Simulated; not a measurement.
# O_i (6-fold void) in SiO2 (P3_221), charge −2, part 2 of 2

Aim: the structure, spin and electronic states of O_i (6-fold void) in SiO2 (P3_221) with charge −2. The model is a cell of 72 host atoms with 1 O put in.

Plane-wave PAW DFT, PBEsol; relaxation and single points of a defect supercell at fixed charge in a uniform background.

So far: The structure; Relaxing the atoms, PBEsol.

### 2. Relaxing the atoms, PBEsol (continued)

Level of this step: plane-wave PAW DFT, PBEsol; relaxation of all atoms of a defect supercell at fixed charge in a uniform background; PAW set soft_1.

Relaxation path (22 of 24):

```
step  energy less that of the first step (eV)  largest force component (eV/Å)
   1                                   0.0000                          4.3945
   2                                  -2.6677                          2.8942
   3                                  -4.9009                          1.6878
   4                                  -5.4506                          0.5352
   5                                  -5.5305                          0.9672
   6                                  -5.5788                          0.2422
   8                                  -5.5732                          1.3993
   9                                  -5.6544                          0.1389
  10                                  -5.6846                          0.1964
  11                                  -5.7268                          0.2808
  12                                  -5.7969                          0.2078
  13                                  -5.8477                          0.3494
  14                                  -5.9066                          0.2055
  15                                  -5.9558                          0.1825
  16                                  -6.0016                          0.2971
  17                                  -6.0578                          0.5639
  19                                  -6.1754                          0.5550
  20                                  -6.2269                          0.1763
  21                                  -6.2329                          0.1358
  22                                  -6.2357                          0.0427
  23                                  -6.2359                          0.0455
  24                                  -6.2361                          0.0084
```

Relaxation step 8 was tried and not accepted.

The atoms that moved most (Å, from the sites as typed, ahead of the random displacement, the mean shift of all atoms taken out):

```
atom      dx      dy      dz  length
 O73   0.251  -0.889  -1.259   1.562
  O9  -0.881   0.104  -0.526   1.032
 O23  -0.228  -0.021   0.233   0.326
 O22   0.146  -0.144   0.145   0.251
  O6  -0.048   0.223  -0.071   0.239
Si37  -0.135  -0.143   0.068   0.208
  O8   0.079   0.169  -0.036   0.190
 O33   0.078  -0.091   0.136   0.181
```

The largest force component ends at 0.0084 eV/Å, within the tolerance of 0.02 eV/Å. The energy fell by 6.24 eV, counted from the randomly displaced start.

Neighbours of O73 at the end:

| atom | distance (Å) |
| --- | --- |
| Si3 | 1.709 |
| Si37 | 1.828 |
| O9 | 2.006 |
| O23 | 2.438 |
| O42 | 2.523 |
| O40 | 2.564 |
| O43 | 2.795 |
| O7 | 2.863 |

Among the atoms that came to bonding distance: Si3–O73 1.71 Å (from 2.18); Si37–O73 1.83 Å (from 2.65).

### 3. Single point

The relaxed structure is kept and the sampling changed to a 2×2×2 shifted mesh. This run also reports how far each state near the gap is spread, and the spin density at the nuclei.

The sampling is now a 2×2×2 shifted mesh.

File qm2_M2.point/input.yaml:

```yaml
crystal:
  checkpoint: "../qm2_M2.relax.run"
  host: checkpoint
total_charge: -2
basis:
  ecutwfc: 420
  xc_grid: 2
hamiltonian:
  xc: pbesol
  pseudopotentials: { kind: paw, paw: { folder: soft_1 }, xc_functional: pbe }
kpoints:
  mp_grid: { grid: [2, 2, 2], shift: [0.5, 0.5, 0.5] }
magnetization:
  spin_polarized: true
  initial_magnetization: 2
  spin_locking: { lock_magnetization: hard }
scf:
  occupations: { method: fermi_dirac, width: 0.01 }
  max_iter: 100
output:
  forces: true
  eigenvalues: true
  charged_corrections:
    epsilon: [2.49, 2.49, 2.52]
    static_epsilon: [4.63, 4.63, 4.85]
    defect_position: [0.462931, 0.173328, 0.405135]
  eigenstates: { localisation: true }
  populations: true
  efg: {}
checkpoint:
  read: "../qm2_M2.relax.run"
  write: "../qm2_M2.point.run"
  compress: false
  write_wavefunctions: false
  write_every: 100000
```

Command:

```console
dft run input.yaml --threads 4 --pin off --max-ram 7536MiB --backend cpu --events-out ev --progress --plain --runs-dir out
```

Numbers of over 12 decimals in the logs are rounded to 6 here.

Output:

```text
[...]
crystal.checkpoint: the structure is that of <dir>, a `relax` run, at its step 24: its result, under pbesol at a charge of -2 e; 73 atoms read, 0 with a starting moment; crystal.structure_sha256 for this input is
[...]
Crystal: 73 atoms, lattice volume = 923.038 Å³
Basis set: ecut = 420 eV, 18049 PW (Γ), exchange–correlation on 144×144×150 points (8 copies of the dense FFT grid, shifted against one another)
Bands: 270, of which v1, the nominal top of the filled ones, is band 196 counted from 1 (195 counted from 0)
Symmetry: 1 space group operations
[...]
k-points: 4 of 8 (time reversal used)
[...]
Stability of the state it starts from, as read at its close in the collinear treatment: not read negative (Ritz values of 1 − χ₀K, real part plus size of imaginary part, from 1.0 to 1.5, by its mixing steps under no symmetry); [...]
Starting moments: Σ|m| = 2 μB on 73 of 73 sites; this step starts from the density that it was given
[...]
iter 1 solved again at ethr=5.77e-7 eV; its pass at ethr=3.10e-3 eV (dr2=2.26e-3 eV) is discarded
[...]
SCF iter   7: F=-42461.965361 eV  HF=-42461.965361 eV  |F-HF|=1.59e-9  |Δ(HF+E_count)|=   1.10e-7  Δρ=1.01e-6 (↑1.01e-6 ↓9.51e-7)  dr2=2.91e-8  dr2_m=8.88e-10  M=2.000 μB ∫|m|=2.075 μB  ethr=2.55e-11  ⟨swp⟩=7.8  Hψ=8520  notcnv=0
SCF 1 converged in 7 iterations: F = -42461.965361 eV  dr2 = 2.91e-8
[...]
SCF converged after 7 iterations
[...]
Magnetization: 2.0000 μB (197.0000 up, 195.0000 down)
Absolute magnetization: 2.0754 μB (∫|ρ↑−ρ↓|, with the PAW one-centre terms)
[...]
Per-site moments (μB) at R_I (Å): [(0.00188742, 0.663801), (0.00124642, 0.664415), (-0.000946682, 0.683424), [... 70 left out ...]
Free energy (F): -42461.965361 eV
[...]
Internal energy: -42461.965361 eV  (E = F + TS)
E sigma→0 (E₀):  -42461.965361 eV
Fermi energy:    6.787467 (↑ 9.079696, ↓ 3.890750) eV
[...]
--- Forces (eV/Å), atoms counted from 1 ---
  atom   1  Si     0.00734764     0.00965135     0.00723676
  atom   2  Si     0.00312563    -0.00105740     0.00326899
  atom   3  Si     0.01132313     0.00868118    -0.00494205
  [... 3 atoms left out ...]
  atom   7  O     -0.00934759    -0.00210905     0.00680078
  [... 3 atoms left out ...]
  atom  11  Si    -0.00208738    -0.00298806    -0.01191813
  [... 5 atoms left out ...]
  atom  17  O      0.01150013     0.00191264     0.00515344
  [... 5 atoms left out ...]
  atom  23  O      0.00089203    -0.00307095     0.01104473
  [... 13 atoms left out ...]
  atom  37  Si    -0.01475914    -0.01652206     0.00288918
  [... 2 atoms left out ...]
  atom  40  O      0.00958542     0.02035751     0.01248524
  [... 2 atoms left out ...]
  atom  43  O      0.00060760     0.00361740     0.01013009
  [... 7 atoms left out ...]
  atom  51  O      0.01089151     0.01438509    -0.01836877
  [... 21 atoms left out ...]
  atom  73  O     -0.00123659    -0.00070135     0.00217486
  max |Σ_I F_I| component: 5.56e-5 eV/Å
--- PAW observables at the nuclei: V_zz in 10²¹ V/m², potentials from the cell's mean, atoms counted from 1 ---
  [... 4 lines on atoms farther from the defect left out ...]
  atom   3  Si V_zz =    -1.116447   η = 0.9726   by run symmetry: allowed
            electrostatic potential = -1354.830385 V   contact ρ = 12817.332099 e/Å³   contact ρ_s (e/Å³): all electrons -0.049906, valence -0.048541
  [... 6 lines on atoms farther from the defect left out ...]
  atom   7  O  V_zz =    +9.430085   η = 0.3138   by run symmetry: allowed
[...]
atom  11  Si V_zz =    -1.218038   η = 0.8131   by run symmetry: allowed
[...]
atom  17  O  V_zz =    +9.323537   η = 0.2356   by run symmetry: allowed
[...]
atom  23  O  V_zz =    +8.717468   η = 0.4082   by run symmetry: allowed
[...]
atom  37  Si V_zz =    -1.664479   η = 0.8501   by run symmetry: allowed
[...]
atom  40  O  V_zz =    +9.798376   η = 0.3873   by run symmetry: allowed
[...]
atom  43  O  V_zz =    +9.600635   η = 0.1011   by run symmetry: allowed
[...]
atom  51  O  V_zz =    +9.394756   η = 0.1981   by run symmetry: allowed
[...]
atom  73  O  V_zz =   -10.445635   η = 0.9277   by run symmetry: allowed
[...]
F Makov-Payne    = n/a  (the rows are of the electrons' constant alone; dft place-levels tells what screens the charge)
[...]
--- Band table (eV; the first three rows and the last of 8) ---
[...]
[... further k-points left out ...]
--- Löwdin populations: 73 sites ---
  site symbol       q [e]    m [muB]
     0     Si      2.3295     0.0240
     1     Si      2.3479     0.0175
     2     Si      2.3845    -0.0052
  [... 3 atoms left out ...]
     6      O      6.7509     0.0019
  [... 3 atoms left out ...]
    10     Si      2.3356     0.0231
  [... 5 atoms left out ...]
    16      O      6.7485     0.0046
  [... 5 atoms left out ...]
    22      O      6.7544     0.0109
  [... 13 atoms left out ...]
    36     Si      2.3826    -0.0057
  [... 2 atoms left out ...]
    39      O      6.7485     0.0029
  [... 2 atoms left out ...]
    42      O      6.7404     0.0135
  [... 7 atoms left out ...]
    50      O      6.7478     0.0060
  [... 21 atoms left out ...]
    72      O      6.5563     0.5270
  spilling = 0.014089 (of n_electrons = 392.000000)
```

The job ended after 2.9 min (4 threads of Arm Neoverse V1, shared host; peak memory 4.9 GiB; 11 min of CPU time).

In the SCF lines HF is the Harris–Foulkes energy and dr2 the Hartree energy of the density residual, in eV; the loop may stop once dr2 is under the threshold and the program's other checks hold. Hψ counts applications of the Hamiltonian.

Under PBEsol at a 2×2×2 shifted mesh the largest force component on this structure is 0.02 eV/Å.

States next to the filling edge at the first k-point, on the run's own zero (eigenstates.tsv). The participation number counts the atoms that a state is spread over, of 73; bands count from 0.

```
spin  band  energy (eV)  occupation  participation  largest share on  share
down   189        2.287        1.00           26.1                O8   0.10
down   190        2.369        1.00           11.3               O23   0.21
down   191        2.412        1.00           19.0               O42   0.13
down   192        2.624        1.00            7.8                O8   0.30
down   193        2.778        1.00            8.3               O23   0.23
down   194        3.002        1.00            3.6               O73   0.42
down   195        4.783        0.00            2.5               O73   0.47
down   196        8.861        0.00           66.1               O68   0.02
down   197        9.490        0.00           50.0               O13   0.03
down   198        9.624        0.00           47.8               O49   0.04
down   199        9.727        0.00           65.2               O61   0.02
  up   191        2.357        1.00           26.1               O42   0.09
  up   192        2.561        1.00            7.5                O8   0.31
  up   193        2.623        1.00            6.7                O9   0.26
  up   194        2.750        1.00            8.3               O73   0.21
  up   195        3.281        1.00            2.9               O73   0.42
  up   196        8.793        1.00           65.8               O68   0.02
  up   197        9.423        0.00           50.0               O13   0.03
  up   198        9.560        0.00           48.2               O49   0.04
  up   199        9.666        0.00           64.9               O61   0.02
  up   200       10.099        0.00           51.8               O45   0.03
  up   201       10.272        0.00           56.6               O63   0.04
```

Under PBEsol at the first k-point of a 2×2×2 shifted mesh, the highest filled state is spin up, spread over 66 of 73 atoms, and the lowest empty one, 4.01 eV below it, is spin down, spread over 2 of 73 atoms.

Valence electrons by atom (Löwdin), nearest atoms first, with the excess over far atoms of the same element, which can also hold differences between inequivalent host sites (the log counts sites from 0):

```
atom  distance from the centre (Å)  electrons  excess
 O73                          1.56      6.556  -0.193
 Si3                          2.11      2.384   0.048
 O40                          2.21      6.748  -0.001
 O17                          2.22      6.748  -0.001
 O23                          2.32      6.754   0.005
  O7                          2.36      6.751   0.002
Si37                          2.56      2.383   0.047
 O51                          2.69      6.748  -0.001
```

The largest moments in the atoms' spheres: O73 0.42, O9 0.38, O6 0.02, O43 0.01, O23 0.01, O8 0.01 μB.

Contact couplings A = (2/3) μ0 ge μB gN μN ρs / (2S h), for each element's most abundant magnetic isotope:

| atom | isotope | distance from the centre (Å) | contact spin density (e/Å³) | A (MHz) |
| --- | --- | --- | --- | --- |
| Si48 | 29Si | 6.06 | 0.461 | -30.4 |
| Si56 | 29Si | 6.72 | 0.445 | -29.3 |
| O68 | 17O | 7.05 | 0.651 | -29.3 |
| O54 | 17O | 5.74 | 0.623 | -28.0 |
| O69 | 17O | 5.18 | 0.621 | -27.9 |
| O67 | 17O | 5.50 | 0.617 | -27.7 |
| Si64 | 29Si | 5.31 | 0.407 | -26.8 |
| Si65 | 29Si | 5.15 | 0.407 | -26.8 |
| Si10 | 29Si | 5.69 | 0.401 | -26.4 |
| O70 | 17O | 6.67 | 0.580 | -26.0 |

### 4. One more run at this charge

The first relaxation is repeated from another random start, with a change in its input.

File qm2_M2.try0/input.yaml:

```yaml
crystal:
  lattice:
    - [9.89647401, 0.0, 0.0]
    - [-4.94823701, 8.5705979, 0.0]
    - [0.0, 0.0, 10.88248217]
  atoms:
    - { symbol: Si, position: [0.0, 0.23513139, 0.16666667] }
    - { symbol: Si, position: [0.26486861, 0.26486861, 0.0] }
    - { symbol: Si, position: [0.23513139, 0.0, 0.33333333] }
[... 3 atom lines left out ...]
    - { symbol: O, position: [0.20624622, 0.13356742, 0.39267618] }
[... 1 atom line left out ...]
    - { symbol: O, position: [0.36643258, 0.07267881, 0.22600952] }
[... 1 atom line left out ...]
    - { symbol: Si, position: [0.26486861, 0.26486861, 0.5] }
[... 5 atom lines left out ...]
    - { symbol: O, position: [0.42732119, 0.29375378, 0.55934285] }
[... 5 atom lines left out ...]
    - { symbol: O, position: [0.29375378, 0.92732119, 0.44065715] }
[... 13 atom lines left out ...]
    - { symbol: Si, position: [0.5, 0.23513139, 0.16666667] }
[... 2 atom lines left out ...]
    - { symbol: O, position: [0.57267881, 0.36643258, 0.27399048] }
[... 2 atom lines left out ...]
    - { symbol: O, position: [0.70624622, 0.13356742, 0.39267618] }
[... 3 atom lines left out ...]
    - { symbol: Si, position: [0.76486861, 0.26486861, 0.5] }
[... 3 atom lines left out ...]
    - { symbol: O, position: [0.63356742, 0.20624622, 0.60732382] }
[... 21 atom lines left out ...]
    - { symbol: O, position: [0.462931, 0.173328, 0.405135] }
  host:
    repeats: [2, 2, 2]
    atoms:
      - { symbol: Si, position: [0.0, 0.47026278, 0.33333333] }
      - { symbol: Si, position: [0.52973722, 0.52973722, 0.0] }
      # ... 7 more atoms of the perfect host
total_charge: -2
basis:
  ecutwfc: 420
  xc_grid: 2
hamiltonian:
  xc: pbesol
  pseudopotentials: { kind: paw, paw: { folder: soft_1 }, xc_functional: pbe }
kpoints:
  mp_grid: { grid: [1, 1, 1], shift: [0.25, 0.25, 0.25] }
magnetization:
  spin_polarized: true
  initial_magnetization: 2
  spin_locking: { lock_magnetization: hard }
scf:
  occupations: { method: fermi_dirac, width: 0.2 }
  max_iter: 100
output:
  forces: true
  charged_corrections:
    epsilon: [2.49, 2.49, 2.52]
    static_epsilon: [4.63, 4.63, 4.85]
    defect_position: [0.462931, 0.173328, 0.405135]
relax:
  f_tol: 0.02
  max_steps: 40
  random_displacement: { amplitude: 0.05, seed: 2842 }
```

Output:

```text
[...]
band count auto-derived: 281 (N_el = 392.0; filled up to band 197; 270 by the electrons, moments and atoms)
[...]
Crystal: 73 atoms, lattice volume = 923.038 Å³
Basis set: ecut = 420 eV, 18049 PW (Γ), exchange–correlation on 144×144×150 points (8 copies of the dense FFT grid, shifted against one another)
Bands: 281, of which v1, the nominal top of the filled ones, is band 196 counted from 1 (195 counted from 0)
Symmetry: 1 space group operations
k-points: 1
[...]
Starting moments: Σ|m| = 2 μB on 73 of 73 sites
[...]
SCF iter   1: F=—  HF=-42484.379452 eV  |F-HF|=—  |Δ(HF+E_count)|=         —  Δρ=5.78e-2 (↑5.68e-2 ↓5.78e-2)  dr2=1.07e2  dr2_m=7.46e-1  M=2.000 μB ∫|m|=2.002 μB  β_m=0.30  ethr=3.10e-3  ⟨swp⟩=6.0  Hψ=2672  notcnv=0
[...]
spin=Collinear: Kerker preconditioning applied to the charge; magnetization (m = ρ↑ − ρ↓) channel mixes plain (no charge-response kernel on spin).
SCF iter   2: F=—  HF=-42464.085995 eV  |F-HF|=—  |Δ(HF+E_count)|=    2.03e1  Δρ=3.26e-2 (↑3.18e-2 ↓3.26e-2)  dr2=3.52e1  dr2_m=3.88e-1  M=2.000 μB ∫|m|=2.004 μB  β_m=0.48  ethr=3.10e-3  ⟨swp⟩=2.5  Hψ=1153  notcnv=0  defer=68
[...]
SCF iter  13: F=-42455.639065 eV  HF=-42455.639071 eV  |F-HF|=5.90e-6  |Δ(HF+E_count)|=   3.65e-6  Δρ=5.44e-6 (↑5.24e-6 ↓5.44e-6)  dr2=8.57e-6  dr2_m=1.28e-9  M=2.000 μB ∫|m|=2.044 μB  ethr=2.55e-9  ⟨swp⟩=2.0  Hψ=1788  notcnv=0
SCF 1 converged in 13 iterations: F = -42455.639065 eV  dr2 = 8.57e-6
[...]
atom   9  O      0.00095129     0.00037208     0.00021842
  [... 7 atoms left out ...]
  atom  17  O      0.00044462     0.00026729     0.00036988
  [... 5 atoms left out ...]
  atom  23  O      0.00124232     0.00146103    -0.00110337
  [... 13 atoms left out ...]
  atom  37  Si     0.00335514     0.00350535     0.00054958
  [... 2 atoms left out ...]
  atom  40  O     -0.00027182    -0.00059382     0.00029058
  [... 2 atoms left out ...]
  atom  43  O     -0.00112099    -0.00106591    -0.00002912
  [... 7 atoms left out ...]
  atom  51  O      0.00055779    -0.00037302    -0.00072336
  [... 21 atoms left out ...]
  atom  73  O     -0.00063808    -0.00171440    -0.00024861
  max |Σ_I F_I| component: 4.40e-5 eV/Å
[...]
--- Band table (eV) ---
[...]
--- Relaxed structure (19 steps of the walk, 18 accepted, 0 SCFs on fresh bases) ---
  F+E_penalty+E_count = -42461.87750902 eV   max|allowed force component| = 5.207e-3 eV/Å
  atoms:
    - { symbol: Si, position: [0.003564, 0.244073, 0.167609] }
    - { symbol: Si, position: [0.280195, 0.276882, -0.000246] }
    - { symbol: Si, position: [0.247951, 0.004313, 0.330942] }
[...]
- { symbol: O, position: [0.209011, 0.134544, 0.391801] }
    [... 1 atom left out ...]
    - { symbol: O, position: [0.283899, 0.084441, 0.177044] }
[...]
- { symbol: O, position: [0.427329, 0.296505, 0.560902] }
[...]
- { symbol: O, position: [0.269760, 0.925037, 0.461685] }
[...]
- { symbol: Si, position: [0.478543, 0.218309, 0.172693] }
    [... 2 atoms left out ...]
    - { symbol: O, position: [0.563381, 0.367179, 0.270375] }
    [... 2 atoms left out ...]
    - { symbol: O, position: [0.718575, 0.131631, 0.397806] }
    [... 7 atoms left out ...]
    - { symbol: O, position: [0.633877, 0.207421, 0.607093] }
    [... 21 atoms left out ...]
    - { symbol: O, position: [0.437620, 0.070866, 0.289879] }
[key lines of the parts left out:]
SCF converged after 6 iterations
Magnetization: 2.0000 μB (197.0000 up, 195.0000 down)
Free energy (F): -42461.877509 eV
Fermi energy:    6.765336 (↑ 9.030811, ↓ 3.922705) eV
```

Run time: 9.5 min. Hardware: 4 threads; peak memory 2.7 GiB; 37 min of CPU time.

The run converged with other settings, drawn as a test and not checked for convergence; the results below rest on the first set.

What was changed: wide smearing.

Its energy stands 0.110 eV below that of the sound run, in free energy, which holds the smearing's entropy term.

### 5. Summary of results

| Quantity | Value |
| --- | --- |
| charge | −2 |
| total moment | 2.00 μB, locked in the input |
| energy over the lowest state of this charge, uncorrected | 3.64 eV |
| energy gained in the first finished relaxation of this state as set up | 6.24 eV, from the start as set up |
| largest displacement from the places given at the start | 1.56 Å |
| neighbours of O73 | Si 1.71, Si 1.83, O 2.01, O 2.44, O 2.52, O 2.56 Å |
| highest filled state at the first k-point | spin up, spread over 66 of 73 atoms |
| lowest empty state at the first k-point | 4.01 eV below it, spin down, spread over 2 of 73 atoms |
| largest contact hyperfine coupling | -30 MHz (29Si, Si48) |

**Reading.** At charge −2 the cell relaxes by 6.24 eV from its start (a figure that depends in part on that start) in its first finished relaxation; after the last one (PBEsol) atoms stand up to 1.56 Å from the places given at the start; at the first k-point the highest filled state is spread over 66 of 73 atoms and the lowest empty one lies 4.01 eV below it. Another run of this charge, with another spin or start, lies 3.64 eV lower under PBEsol at a 2×2×2 shifted mesh, so this is not the ground state. The energy fell by 6.236 eV from the randomly displaced start; against the sites as typed, O73 ends farthest off, by 1.56 Å, once the mean shift is taken out. O73 ends 1.56 Å from where it was put, so the defect's name tells the start alone. Keep in mind: PBEsol makes the gap too small and tends to spread out bound carriers.

[Logs are printed without paths, hosts, clocks, repeated set-up lines and the standing remarks that a program may print on its own settings, such as how far it seeks lower states.]

[Hosts, paths, dates, database ids (printed as entryN), source tags and the programs' standing remarks are cut or masked in the printed files.]

[A defect's name tells the site on which it was built; relaxed atoms can leave that site.]

[For some hosts the program warned that the k-mesh of the response run may be too coarse for force constants and the static dielectric constant; such warnings are not shown here.]
